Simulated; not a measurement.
## Angle-resolved view of the (100) face of CsCl-type RuSi (slab Ru6Si5)

Aim: the bands that angle-resolved photoemission would see on the (100) face of CsCl-type RuSi (slab Ru6Si5), and the vacuum level.

Calculated with an electronic-structure code; DFT, PBEsol, plane-wave PAW, default files, scalar-relativistic.

Most raw output is cut from this account.

## Step 1: The starting structure

The cell holds 11 atoms: 6 Ru and 5 Si. Its edges and angles: a = 2.916 Å, b = 2.916 Å, c = 27.581 Å, α = 90.0°, β = 90.0°, γ = 90.0°. It derives from SiRu. How the cell was made: not stoichiometric; both faces alike. Regions: L1, 1 atom (1 Ru); L2, 1 atom (1 Si); L3, 1 atom (1 Ru); mid, 1 atom (1 Si); rest, 7 atoms (3 Si and 4 Ru). Vacuum lies along c.

## Step 2: Relaxing the atoms

Levels and vacuum steps follow bond lengths, so the atoms are relaxed first. 5 atoms are held to stand for the bulk.

Input file input.yaml:

```yaml
crystal:
  lattice:
    - [2.91612407, 0.0, 0.0]
    - [0.0, 2.91612407, 0.0]
    - [0.0, 0.0, 27.58062035]
  atoms:
    - { symbol: Ru, position: [1.0, 1.0, 0.764327273] }
    - { symbol: Si, position: [0.5, 0.5, 0.711461819] }
    - { symbol: Ru, position: [1.0, 1.0, 0.658596364] }
    - { symbol: Si, position: [0.5, 0.5, 0.605730909] }
    - { symbol: Ru, position: [1.0, 1.0, 0.552865455] }
    - { symbol: Si, position: [0.5, 0.5, 0.5] }
    - { symbol: Ru, position: [1.0, 1.0, 0.447134545] }
    - { symbol: Si, position: [0.5, 0.5, 0.394269091] }
    - { symbol: Ru, position: [1.0, 1.0, 0.341403636] }
    - { symbol: Si, position: [0.5, 0.5, 0.288538181] }
    - { symbol: Ru, position: [1.0, 1.0, 0.235672727] }
kpoints:
  mp_grid: { grid: [10, 10, 1] }
scf:
  occupations: { method: fermi_dirac, width: 0.05 }
  n_extra_bands: 10
hamiltonian:
  xc: pbesol
  pseudopotentials: { kind: paw }
output:
  forces: true
  write_potential: true
  volumetric_format: []
relax:
  f_tol: 0.03
  max_steps: 45
  constraints: [{ sites: [3, 4, 5, 6, 7] }]
```

Started as:

```sh
$ dft run input.yaml --threads 4 --pin off --max-ram 14336MiB --backend cpu --events-out ev --progress --plain --runs-dir out
```

It took 27 s on 4 threads of Arm Neoverse V1, shared host; peak memory 0.81 GiB.

Step by step:

```
step  energy less that of the first step (eV)  largest force component (eV/Å)
   1                                   0.0000                          1.9558
   2                                  -0.4078                          1.0621
   3                                  -0.4856                          0.3048
   4                                  -0.4929                          0.0303
   5                                  -0.4930                          0.0009
```

Forces are held to the 16 operations that the run works with; a distortion that breaks them can't arise in this run.

The atoms that moved most (Å):

```
atom     dx     dy      dz  length
 Ru1  0.000  0.000  -0.181   0.181
Ru11  0.000  0.000   0.181   0.181
 Ru3  0.000  0.000  -0.065   0.065
 Ru9  0.000  0.000   0.065   0.065
Si10  0.000  0.000  -0.055   0.055
 Si2  0.000  0.000   0.055   0.055
```

This step gave:

```
free energy               : -38010.4689 eV
energy at zero smearing   : -38010.4447 eV
smearing term TS          : 0.04841 eV
Fermi energy              : 9.588 eV
symmetry operations       : 16
work function, upper face : 4.519 eV
work function, lower face : 4.519 eV
```

The relaxation ends 45 meV an atom lower, with a largest force component of 8.6e-4 eV/Å on the free atoms.

## Step 3: Layer-resolved bands, DOS and potential

This is the main run. States are solved along the surface zone's path and weighed by where they lie along the normal, since photoemission sees the top layers.

Input file input.yaml:

```yaml
crystal:
  lattice:
    - [2.91612407, 0.0, 0.0]
    - [0.0, 2.91612407, 0.0]
    - [0.0, 0.0, 27.58062035]
  atoms:
    - { symbol: Ru, position: [1.0, 1.0, 0.7577498466] }
    - { symbol: Si, position: [0.5, 0.5, 0.7134479593] }
    - { symbol: Ru, position: [1.0, 1.0, 0.6562301671] }
    - { symbol: Si, position: [0.5, 0.5, 0.605730909] }
    - { symbol: Ru, position: [1.0, 1.0, 0.552865455] }
    - { symbol: Si, position: [0.5, 0.5, 0.5] }
    - { symbol: Ru, position: [1.0, 1.0, 0.447134545] }
    - { symbol: Si, position: [0.5, 0.5, 0.394269091] }
    - { symbol: Ru, position: [1.0, 1.0, 0.3437698329] }
    - { symbol: Si, position: [0.5, 0.5, 0.2865520407] }
    - { symbol: Ru, position: [1.0, 1.0, 0.2422501534] }
kpoints:
  mp_grid: { grid: [12, 12, 1] }
scf:
  occupations: { method: fermi_dirac, width: 0.05 }
  n_extra_bands: 10
hamiltonian:
  xc: pbesol
  pseudopotentials: { kind: paw }
output:
  forces: true
  write_potential: true
  volumetric_format: []
  dos:
    projected: true
    de: 0.05
    e_range: [-30, 12]
    method: { smearing: { sigma: 0.15, scheme: gaussian } }
  eigenstates:
    kpoints:
      - [0.5, 0.5, 0.0]
      - [0.46428571, 0.46428571, 0.0]
      - [0.42857143, 0.42857143, 0.0]
      - [0.39285714, 0.39285714, 0.0]
      - [0.35714286, 0.35714286, 0.0]
      - [0.32142857, 0.32142857, 0.0]
      # [... 26 more points ...]
      - [0.5, 0.4, 0.0]
      - [0.5, 0.45, 0.0]
    e_range: [-8.0, 4.0]
    unfold:
      supercell_matrix: [[1, 0, 0], [0, 1, 0], [0, 0, 1]]
      layers:
        axis: 3
        edges: [0.09722, 0.315161, 0.427088, 0.572912, 0.684838, 0.902779]
```

The job ended after 18 s (4 threads; peak memory 0.89 GiB).

Numbers from this step:

```yaml
free_energy: -38010.4858 eV
energy_at_zero_smearing: -38010.4606 eV
smearing_term_ts: 0.05041 eV
fermi_energy: 9.605 eV
zero_of_energy: Fermi level
share_of_occupied_states_in_no_projected_shell: 0.0138 of the occupied states in the window
dos_at_the_fermi_level: 5.951 states/eV/cell
work_function_upper_face: 4.492 eV
work_function_lower_face: 4.492 eV
```

A(k,E), total over k along the path and E. Zero: Fermi level.

Ten even steps from '_' (0.1 eV⁻¹) to '@' (9.9 eV⁻¹), each cell a mean:
```
--::::::==..--::::................::::..______________::::--##==::----
==++----..----::........::......::::::::--::::::::----==++##==========
%%##++--::......::..__....::::::....::----==++======++++**++==++**##%%
####++--....______::::____......____..::======------::::==::--::++**##
--==++**--..________..------==--------::......::::....--..::::==--==--
--==++++##::________..==**%%@@%%##**==----::::::::--++::::--====**==--
::::--++==##--....--**##@@@@@@@@%%++==--::..::::::--::--**==++==--::::
======**##++##****##++**==--::--==****==++==========--++--====##======
..::====##@@%%%%##++**==----------==++********++++==##++++**##++==::..
====------**%%##%%%%**==----------====******++====**==--==++==----====
::::::::::--**@@%%%%##**==------====++##%%%%%%%%%%##++++==++::::::::::
______..::----==++==--============++++==++##%%%%##****--==::::..______
....::::..........::::--==========------======++******##==::::::::....
..::..______..------====--::::::----==------==++++**++==--::..__..::..
--::....::====--==++**++********++++==----::::::::::--::::--::....::--
::--::::======++####++================--....::::....::::::::::::::--::
----++==--==++**--....::::------::::--====--..______..::::::::--++----
====++++++++==::......______________..::==--..........::==++++**++====
++========--..__..____..................::--::..____....::==**======++
==----::..________....______..______....__..::............::..::----==
::::..________________..__________..________..............______..::::
....::::________________..........____________..........______::::....
```
Columns: k along the path (Å⁻¹) from 0 to 3.68; rows upwards: E (eV) from -7.7 to 2.34.

A(k,E), top over k along the path and E. Zero: Fermi level.

Values in eV⁻¹, 12 rows by 16 columns, each cell a mean:
```
1.05 0.55 0.48 0.38 0.13 0.13 0.15 0.16 0.26 0.21 0.17 0.22 0.52 1.17 0.91 1.06
1.17 0.90 0.21 0.43 0.59 0.16 0.19 0.16 0.23 0.70 0.92 0.88 0.81 0.83 0.69 1.15
0.74 1.33 0.51 0.11 0.44 1.35 1.35 1.58 1.41 0.95 0.76 0.70 0.73 0.37 1.02 0.76
0.62 0.85 1.64 0.75 1.28 1.76 1.91 1.58 1.26 0.78 0.55 0.92 1.04 1.16 0.94 0.62
0.66 0.80 1.43 2.29 1.36 0.64 0.63 0.68 1.06 1.69 1.94 1.39 0.95 1.12 0.82 0.66
0.50 0.45 0.54 1.06 1.27 0.81 0.59 0.69 0.94 1.06 1.09 1.24 1.09 0.71 0.45 0.50
0.22 0.31 0.32 0.32 0.46 0.74 0.83 0.81 0.67 0.79 0.91 1.00 1.01 0.34 0.30 0.22
0.26 0.19 0.47 0.94 1.14 1.05 0.89 0.95 0.87 0.42 0.25 0.29 0.50 0.65 0.26 0.27
0.71 0.97 1.12 0.76 0.42 0.36 0.42 0.39 0.54 0.58 0.36 0.24 0.23 0.54 0.70 0.70
1.05 0.94 0.48 0.20 0.18 0.16 0.16 0.16 0.22 0.43 0.35 0.31 0.42 0.75 1.16 1.07
0.68 0.29 0.08 0.05 0.09 0.14 0.16 0.15 0.11 0.09 0.30 0.29 0.31 0.24 0.30 0.68
0.25 0.26 0.03 0.02 0.03 0.10 0.11 0.11 0.05 0.02 0.11 0.17 0.13 0.06 0.28 0.25
```
Columns: k along the path (Å⁻¹) from 0 to 3.68; rows upwards: E (eV) from -7.7 to 2.34.

A(k,E), middle over k along the path and E. Zero: Fermi level.

Values in eV⁻¹, 12 rows by 16 columns, each cell a mean:
```
0.80 0.72 0.95 0.85 0.69 0.54 0.48 0.59 0.65 0.27 0.19 0.24 0.53 0.79 0.99 0.91
2.27 1.06 0.56 0.27 0.21 0.61 0.86 0.75 0.94 1.40 1.59 1.58 1.61 1.66 1.78 2.30
1.24 1.10 0.37 0.09 0.10 0.20 0.38 0.28 0.23 0.31 0.33 0.32 0.25 0.83 0.89 1.20
0.73 1.40 0.65 0.31 0.39 1.33 2.17 1.74 0.69 0.50 0.56 0.54 0.69 0.92 1.04 0.73
0.89 1.64 1.96 0.99 1.40 1.72 1.12 1.42 1.73 1.02 0.63 0.79 1.65 1.27 1.67 0.90
1.19 0.96 1.93 2.70 2.41 1.26 0.87 0.99 1.61 2.14 1.71 1.60 1.13 1.56 1.01 1.18
0.24 0.56 0.86 1.48 1.29 1.09 1.25 1.30 1.45 1.85 2.33 1.92 1.31 0.98 0.54 0.24
0.62 0.36 0.31 0.43 0.70 1.02 0.87 0.92 1.01 1.24 1.73 2.25 1.44 0.56 0.44 0.62
0.75 0.53 0.75 1.72 2.10 1.83 1.78 1.79 1.52 0.61 0.60 0.53 1.06 0.50 0.43 0.74
0.80 1.16 1.73 1.20 0.43 0.40 0.49 0.44 0.62 1.11 0.44 0.30 0.59 1.18 1.07 0.80
1.06 1.12 0.58 0.24 0.45 0.25 0.27 0.26 0.43 0.56 0.46 0.34 0.40 0.98 1.22 1.06
0.77 0.44 0.08 0.05 0.11 0.40 0.38 0.41 0.20 0.07 0.45 0.26 0.48 0.24 0.44 0.77
```
Columns: k along the path (Å⁻¹) from 0 to 3.68; rows upwards: E (eV) from -7.7 to 2.34.

Peaks of A(k,E) at the labelled points: for each region the eleven nearest the zero at most, each over 6 % of that point's highest, and the highest may be left out; weight and spread sum the levels within three half widths or 0.3 eV, so near peaks share levels. Peaks of the spectral function, the first 40 of 90 rows:

```
point  weight on  E (eV)  A (1/eV)  weight near the peak  rms spread of levels (eV)
    M      total   -3.46     2.578                     1                          0
    M      total   -1.94     5.499                     3                      0.109
    M      total   -1.08     6.495                     4                      0.201
    M      total   -0.64     3.397                     3                      0.198
    M      total   -0.06     5.335                     3                      0.157
    M      total    0.26      3.82                     3                      0.157
    M      total    1.06     12.28                     8                      0.112
    M      total    1.76     5.994                     4                      0.157
    M      total    2.06     5.715                     4                      0.157
    M        top   -3.46     0.436                 0.172                          0
    M        top   -2.38     0.692                 0.325                      0.094
    M        top   -1.94     0.626                 0.277                      0.098
    M        top   -1.08     1.369                 0.826                      0.191
    M        top   -0.64     0.613                 0.567                      0.192
    M        top   -0.06     1.143                 0.698                      0.161
    M        top    0.26     0.846                 0.698                      0.161
    M        top    1.04     1.581                 0.826                      0.086
    M        top    1.76     2.368                 1.348                      0.138
    M     middle    -5.1     0.714                 0.245                          0
    M     middle   -4.42     1.564                 1.014                      0.129
    M     middle   -4.22     1.302                 1.014                      0.129
    M     middle   -1.94      2.02                 1.161                       0.11
    M     middle    -1.1     1.247                 0.558                       0.05
    M     middle   -0.64     0.633                 0.489                      0.197
    M     middle   -0.06     1.345                 0.634                      0.132
    M     middle    0.92     5.301                 2.927                      0.085
    M     middle    2.06     1.732                 0.742                      0.001
    Γ      total    -3.4     5.504                     4                      0.185
    Γ      total   -3.04     5.702                     6                      0.328
    Γ      total    -2.6     5.371                     4                      0.216
    Γ      total      -2     5.142                     2                          0
    Γ      total   -1.38     5.213                     2                          0
    Γ      total   -0.34     14.74                    10                      0.133
    Γ      total     0.3     5.437                     2                          0
    Γ      total    1.22     2.937                     2                      0.164
    Γ      total    1.54     2.888                     2                      0.164
    Γ      total     2.2     2.533                     1                          0
    Γ        top   -6.38     0.335                 0.144                          0
    Γ        top   -5.34      0.34                 0.155                      0.152
    Γ        top    -4.3     1.766                 0.885                      0.092
```

The DOS has structure finer than the step of the table below, so its rows give means over 0.5 eV, whole bins alone (the curve runs from -14.6 to 2.08 eV). Peaks (eV: height): total -3.02: 10.0, -2.42: 15.5, -1.52: 15.6, 1.48: 9.09; Ru 4d -4.12: 6.12, -3.02: 8.58, -2.42: 13.0, -1.52: 13.6; Si 3p -5.72: 3.92, -5.12: 3.41, -4.33: 2.40, 1.48: 2.22; Si 3s -9.22: 3.15, 0.78: 0.552, 1.98: 0.746; Ru 5s -10.43: 0.505, -5.62: 0.517, -2.42: 0.573, 0.88: 0.523.

* holds the states left over by the projection beside any projected weight of its own. Table of DOS by E, zero at the Fermi level; means over each step; values in states/eV/cell:

```
E (eV)   total    Ru 4d    Si 3p   Si 3s   Ru 5s   Ru 5p*
 -13.5       0        0        0       0  1.7e-6        0
 -13.0  0.0541   3.8e-5  0.00157  0.0196  0.0327   1.6e-4
 -12.5   0.330   8.8e-4   0.0184   0.123   0.186  0.00174
 -12.0   0.604  0.00460   0.0549   0.235   0.304  0.00540
 -11.5   0.927   0.0160    0.119   0.383   0.397   0.0119
 -11.0    1.22   0.0426    0.194   0.536   0.432   0.0193
 -10.5    1.64   0.0999    0.286   0.773   0.452   0.0298
 -10.0    2.09    0.223    0.375    1.05   0.402   0.0418
  -9.5    4.06    0.827    0.563    2.21   0.381   0.0803
  -9.0    4.81     1.55    0.567    2.43   0.176   0.0773
  -8.5    2.50    0.957    0.355    1.12  0.0423   0.0325
  -8.0    1.28    0.552    0.275   0.408  0.0344   0.0102
  -7.5   0.965    0.360    0.360   0.149  0.0885  0.00655
  -7.0    1.36    0.425    0.645   0.117   0.159   0.0154
  -6.5    2.77     1.13     1.29  0.0992   0.222   0.0315
  -6.0    5.90     2.66     2.60   0.223   0.336   0.0774
  -5.5    7.09     3.46     3.01   0.176   0.345    0.101
  -5.0    8.09     4.65     2.89   0.147   0.251    0.143
  -4.5    7.15     4.73     2.14  0.0660  0.0699    0.143
  -4.0    7.18     5.15     1.69  0.0738   0.130    0.128
  -3.5    6.06     4.73     1.03  0.0486   0.159   0.0943
  -3.0    8.85     7.55    0.966  0.0398   0.165    0.131
  -2.5    12.4     10.3     1.38  0.0769   0.396    0.195
  -2.0    11.6     9.85     1.17   0.122   0.281    0.223
  -1.5    14.0     12.1    0.944   0.189   0.425    0.374
  -1.0    10.6     9.14    0.782   0.137   0.276    0.288
  -0.5    8.81     7.24    0.797   0.296   0.231    0.251
   0.0    5.56     4.41    0.478   0.179   0.270    0.231
   0.5    3.12     1.76    0.511   0.361   0.340    0.150
   1.0    6.17     4.25    0.993   0.322   0.450    0.161
   1.5    7.98     4.96     1.92   0.500   0.393    0.211
```

Sums over each group's atoms; a table of it gives point samples, which can step over narrow peaks. DOS of the group against E, zero at the Fermi level; 7 of 12 lines; values in states/eV:

```
E (eV)  other layers: Ru 4d  layer 1: Ru 4d  layer 3: Ru 4d  other layers: Si 3p  other layers: Si 3s  layer 2: Si 3p  middle: Si 3p
   -14                    0               0               0                    0                    0               0              0
   -13                    0               0               0               3.6e-4              0.00425          9.6e-5         4.9e-5
   -12              0.00268          3.4e-4          5.4e-4               0.0231                0.150         0.00572         0.0177
   -11               0.0308         0.00471         0.00451                0.121                0.306          0.0255         0.0384
   -10                0.148          0.0170          0.0329                0.209                0.559          0.0503         0.0882
    -9                 1.08           0.111           0.316                0.322                 1.45           0.107          0.101
    -8                0.350          0.0691           0.123                0.172                0.208          0.0453         0.0587
    -7                0.290          0.0143          0.0603                0.361               0.0644          0.0521          0.179
    -6                 1.93           0.145           0.441                 1.46                0.134           0.300          0.741
    -5                 3.26           0.504           0.802                 1.75               0.0965           0.705          0.412
    -4                 3.53           0.846           0.958                0.994               0.0480           0.404          0.334
    -3                 5.98           0.680            1.60                0.620               0.0239           0.202          0.197
    -2                 6.24            1.25            1.68                0.653               0.0526           0.247          0.223
    -1                 5.77            2.42            1.34                0.471               0.0545           0.127          0.160
     0                 2.60            1.40           0.559                0.280                0.136           0.153         0.0650
     1                 3.04           0.932           0.527                0.503                0.131           0.228          0.196
     2                 1.90           0.393           0.631                 1.17                0.358           0.346          0.380
```

This run's widths, added to any smearing of the DOS itself: Gaussian 0.1 eV, Lorentzian 0.2 eV. The intensity by binding energy, zero at the Fermi level; values in % of the maximum within 13 eV:

```
binding energy (eV)  21.2 eV  40.8 eV  1253.6 eV  1486.7 eV  8047.8 eV
               -1.0     1.84     1.93       1.83       1.83       1.86
               -0.5     3.77     4.06       3.74       3.74       3.82
                0.0     27.0     30.2       26.5       26.5       27.4
                0.5     62.3     69.5       61.1       61.0       62.0
                1.0     78.4     83.2       77.2       77.2       76.4
                1.5     98.6     99.2       98.5       98.5       98.7
                2.0     80.2     76.0       81.1       81.2       80.4
                2.5     83.9     78.5       85.1       85.2       85.3
                3.0     62.9     55.6       64.4       64.4       63.1
                3.5     42.2     40.5       42.8       42.8       42.4
                4.0     44.1     42.4       44.8       44.8       44.2
                4.5     38.7     35.6       39.8       39.8       38.9
                5.0     37.7     34.1       39.6       39.6       41.7
                5.5     28.7     26.0       30.7       30.8       34.7
                6.0     21.8     18.7       24.1       24.2       29.0
                6.5     10.6     8.87       11.8       11.9       15.4
                7.0     4.93     4.18       5.88       5.94       9.17
                7.5     4.12     3.71       5.00       5.07       7.95
                8.0     5.45     5.21       6.96       7.09       11.6
                8.5     8.32     8.06       11.7       12.0       22.2
                9.0     12.3     11.2       19.2       19.9       41.7
                9.5     7.24     6.54       13.9       14.6       37.9
               10.0     2.81     2.73       6.52       6.94       22.0
               10.5     1.56     1.59       4.49       4.83       18.1
               11.0    0.854    0.957       3.08       3.34       14.2
               11.5        -    0.603       2.23       2.44       11.5
               12.0        -    0.385       1.46       1.61       8.02
               12.5        -    0.254      0.871      0.956       4.74
               13.0        -    0.171      0.349      0.372       1.37
               13.5        -    0.138      0.208      0.215      0.518
               14.0        -    0.120      0.168      0.172      0.358
               14.5        -    0.107      0.143      0.146      0.278
```

[end of part 1 of 3]

[Logs are printed without paths, hosts, clocks, repeated set-up lines and the standing remarks that a program may print on its own settings, such as how far it seeks lower states.]

[Hosts, paths, dates, database ids (printed as entryN), source tags and the programs' standing remarks are cut or masked in the printed files.]

[Maps of the electrostatic potential energy from the program leave out the sawtooth potential of an applied field or a dipole correction, so their vacuum need not be flat; work functions include it.]
